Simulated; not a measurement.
# RbVF3: parallel and opposed starts, part 2 of 2

Aim: find out whether RbVF3 carries moments, and which collinear order costs least.

Plane-wave spin-polarised DFT; first run at PBEsol with U = 3.2 eV on V d; each input names its own settings.

So far. Step 3 (Order 2, typed as antiferro q=(1/2,1/2,1/2) +−): The run ends antiferromagnetic, with moments up to 2.25 μB, 6.55 meV an atom below the first run in free energy. Step 4 (Run 3 (antiferro q=(0,1/2,1/2) +−)): The run ends antiferromagnetic, with moments up to 2.25 μB, 4.37 meV an atom below the first run in free energy.

**5. Start 4: antiferro q=(0,0,1/2) +−**

Level of this step: PBEsol with U = 3.2 eV on V d; plane-wave spin-polarised DFT, collinear, default PAW files, self-consistent single point.

To compare like with like, the orbital state of the lowest run so far is carried over.

This order needs a doubled cell of 10 atoms.

This run holds the same structure in another cell (b 8.364 → 4.182 Å, c 5.914 → 8.364 Å, α 45.0 → 90.0°).

input.yaml

```yaml
crystal:
  lattice:
    - [4.182, 0.0, 0.0]
    - [0.0, 4.182, 0.0]
    - [0.0, 0.0, 8.364]
  atoms:
    - { symbol: Rb, position: [0.0, 0.0, 0.0] }
    - { symbol: Rb, position: [0.0, 0.0, 0.5] }
    - { symbol: V, position: [0.5, 0.5, 0.25], spin: 2.0 }
    - { symbol: V, position: [0.5, 0.5, 0.75], spin: -2.0 }
    - { symbol: F, position: [0.5, 0.5, 0.0] }
    - { symbol: F, position: [0.5, 0.5, 0.5] }
    - { symbol: F, position: [0.0, 0.5, 0.25] }
    - { symbol: F, position: [0.0, 0.5, 0.75] }
    - { symbol: F, position: [0.5, 0.0, 0.25] }
    - { symbol: F, position: [0.5, 0.0, 0.75] }
magnetization:
  spin_polarized: true
kpoints:
  mp_grid: { grid: [8, 8, 4] }
hamiltonian:
  xc: pbesol
  hubbard:
    occupation_matrices:
      a1_more:
        matrix:
          - [0.1142, 0.0, 0.0, 0.0, 0.0]
          - [0.0, 0.9955, 0.0, 0.0, 0.0]
          - [0.0, 0.0, 0.9955, 0.0, 0.0]
          - [0.0, 0.0, 0.0, 0.1142, 0.0]
          - [0.0, 0.0, 0.0, 0.0, 0.9955]
      a1_less:
        matrix:
          - [0.0921, 0.0, 0.0, 0.0, 0.0]
          - [0.0, 0.0385, 0.0, 0.0, 0.0]
          - [0.0, 0.0, 0.0385, 0.0, 0.0]
          - [0.0, 0.0, 0.0, 0.0921, 0.0]
          - [0.0, 0.0, 0.0, 0.0, 0.0385]
    sites:
      - { site: 2, l: d, u_eff: 3.2, starting_ns: [{ spin: up, occupation_matrix: a1_more }, { spin: down, occupation_matrix: a1_less }] }
      - { site: 3, l: d, u_eff: 3.2, starting_ns: [{ spin: up, occupation_matrix: a1_less }, { spin: down, occupation_matrix: a1_more }] }
    projectors: ortho-atomic
scf:
  occupations: { method: fermi_dirac, width: 0.1 }
  lower_state_search: "off"
checkpoint:
  write: ground.run
  compress: false
  write_wavefunctions: false
  write_every: 100000
```

On the command line:

```
$ dft run input.yaml --threads 4 --pin off --max-ram 8192MiB --backend cpu --events-out ev --progress --plain --runs-dir out
```

Numbers of over 12 decimals in the logs are rounded to 6 here.

The program printed:

```text
[...]
Crystal: 10 atoms, lattice volume = 146.279 Å³
Basis set: ecut = 420 eV, 2787 PW (Γ)
Bands: 55, of which v1, the nominal top of the filled ones, is band 43 counted from 1 (42 counted from 0)
Symmetry: 16 space group operations
[...]
k-points: 45 of 256
[...]
Starting moments: Σ|m| = 4 μB on 2 of 10 sites
[...]
Free energy (F): -17014.614606 eV
[...]
Internal energy: -17014.614606 eV  (E = F + TS)
E sigma→0 (E₀):  -17014.614606 eV
Entropy (-TS):   -0.000000 eV (-0.000 meV/atom)
Fermi energy:    9.247066 eV
[...]
--- Specified on-site occupations, and those of the state reported ---
  electrons in the specified blocks: 7.0292 specified, 7.0204 found
[...]
Occupation matrices written to <dir>
[key lines of the parts left out:]
SCF converged after 12 iterations
Magnetization: 0.0000 μB (43.0000 up, 43.0000 down)
```

Run time: 8.6 s. Hardware: 4 threads of Arm Neoverse V2, shared host; peak memory 0.9 GiB; 33 s of CPU time.

The run ends antiferromagnetic, with moments up to 2.25 μB, 2.18 meV an atom below the first run in free energy.

**6. Order 5, typed as ferro +**

The same order again, its shells started from the orbital state of the lowest run.

input.yaml

```yaml
crystal:
  lattice:
    - [4.182, 0.0, 0.0]
    - [0.0, 4.182, 0.0]
    - [0.0, 0.0, 4.182]
  atoms:
    - { symbol: Rb, position: [0.0, 0.0, 0.0] }
    - { symbol: V, position: [0.5, 0.5, 0.5], spin: 2.0 }
    - { symbol: F, position: [0.5, 0.5, 0.0] }
    - { symbol: F, position: [0.0, 0.5, 0.5] }
    - { symbol: F, position: [0.5, 0.0, 0.5] }
magnetization:
  spin_polarized: true
kpoints:
  mp_grid: { grid: [8, 8, 8] }
hamiltonian:
  xc: pbesol
  hubbard:
    occupation_matrices:
      a1_more:
        matrix:
          - [0.1142, 0.0, 0.0, 0.0, 0.0]
          - [0.0, 0.9955, 0.0, 0.0, 0.0]
          - [0.0, 0.0, 0.9955, 0.0, 0.0]
          - [0.0, 0.0, 0.0, 0.1142, 0.0]
          - [0.0, 0.0, 0.0, 0.0, 0.9955]
      a1_less:
        matrix:
          - [0.0921, 0.0, 0.0, 0.0, 0.0]
          - [0.0, 0.0385, 0.0, 0.0, 0.0]
          - [0.0, 0.0, 0.0385, 0.0, 0.0]
          - [0.0, 0.0, 0.0, 0.0921, 0.0]
          - [0.0, 0.0, 0.0, 0.0, 0.0385]
    sites:
      - { site: 1, l: d, u_eff: 3.2, starting_ns: [{ spin: up, occupation_matrix: a1_more }, { spin: down, occupation_matrix: a1_less }] }
    projectors: ortho-atomic
scf:
  occupations: { method: fermi_dirac, width: 0.1 }
  lower_state_search: "off"
checkpoint:
  write: ground.run
  compress: false
  write_wavefunctions: false
  write_every: 100000
```

The program printed:

```text
[...]
Crystal: 5 atoms, lattice volume = 73.140 Å³
Basis set: ecut = 420 eV, 1365 PW (Γ)
Bands: 28, of which v1, the nominal top of the filled ones, is band 22 counted from 1 (21 counted from 0)
Symmetry: 48 space group operations
[...]
k-points: 35 of 512
[...]
Starting moments: Σ|m| = 2 μB on 1 of 5 sites
[...]
Free energy (F): -8507.296388 eV
[...]
Internal energy: -8507.296388 eV  (E = F + TS)
E sigma→0 (E₀):  -8507.296388 eV
Entropy (-TS):   -0.000000 eV (-0.000 meV/atom)
Fermi energy:    9.225838 eV
[...]
--- Specified on-site occupations, and those of the state reported ---
  electrons in the specified blocks: 3.5146 specified, 3.5081 found
[...]
Occupation matrices written to <dir>
[key lines of the parts left out:]
SCF converged after 10 iterations
Magnetization: 3.0000 μB (23.0000 up, 20.0000 down)
```

Run time: 2.6 s. Hardware: 4 threads; peak memory 0.44 GiB; 9.4 s of CPU time.

The run ends ferromagnetic, with moments up to 2.25 μB.

It ends on the same state as the earlier run of this order.

**7. Ranking**

Lowest of the starts tried; no proof of the ground state. Ranking, by row:

```tsv
typed order	final state	order kept	energy over the lowest (meV an atom)	energy (meV a magnetic atom)	largest moment (μB)	net moment (μB a cell)	atoms
antiferro q=(1/2,1/2,1/2) +-	antiferromagnetic	yes	0	0	2.247	0	10
antiferro q=(0,1/2,1/2) +-	antiferromagnetic	yes	2.178	10.89	2.248	0	10
antiferro q=(0,0,1/2) +-	antiferromagnetic	yes	4.368	21.84	2.249	0	10
ferro +	ferromagnetic	yes	6.551	32.75	2.25	3	5
```

**8. Do the couplings give these energies?**

Couplings from a run on the lowest state (constrained moments), the nearest shells, then any above a tenth of the largest J:

```tsv
pair	distance (Å)	mean J (meV)	range within the shell (meV)
V–V	4.18	-2.79	0
V–V	5.91	0.00392	0
V–V	7.24	-0.00223	0
V–V	8.36	6.2e-4	0
V–V	9.35	5.0e-5	0
```

With E = −Σ J e·e over ordered pairs, summed pair by pair out to 10.24 Å, the orders cost (meV a magnetic atom):

```tsv
typed order	self-consistent	from the couplings
antiferro q=(1/2,1/2,1/2) +-	0.0	0.0
antiferro q=(0,1/2,1/2) +-	10.9	11.3
antiferro q=(0,0,1/2) +-	21.8	22.4
ferro +	32.8	33.5
```

**9. Summary of results**

| Quantity | Value |
| --- | --- |
| lowest state found | antiferromagnetic (typed antiferro q=(1/2,1/2,1/2) +−) |
| largest site moment in that state | 2.25 μB |
| net moment a cell in that state | 0 μB |
| next state | antiferromagnetic, 10.9 meV a magnetic atom higher |

**Reading.** Of the runs that finished, the antiferromagnetic state from the start «antiferro q=(1/2,1/2,1/2) +−» lies lowest, with moments up to 2.25 μB, 11 meV a magnetic atom below the next, another antiferromagnetic state. The moments on V change by no more than 1 % between the orders, so they keep their size. The couplings rank the orders as the self-consistent runs do; the largest miss is 0.765 meV, on an order at 32.8 meV.

To bear in mind: Only 4 distinct end states were reached, which is no proof of the ground state: further patterns and wavevectors are not in the ranking. The cell is a database entry; whether it is the phase that this substance takes at low temperature was not checked, so the results belong to this structure alone. The program's own search for lower states was off in the run that this rests on.

[Logs and program files are shortened in this print: banners, set-up blocks, solver, clock and traceback lines can be left out without a mark of their own.]

[Logs are printed without paths, hosts, clocks, repeated set-up lines and the standing remarks that a program may print on its own settings, such as how far it seeks lower states.]

[Hosts, paths, dates, database ids (printed as entryN), source tags and the programs' standing remarks are cut or masked in the printed files.]

[Where a cell is said to come from a database of computed structures, the database is the Materials Project.]
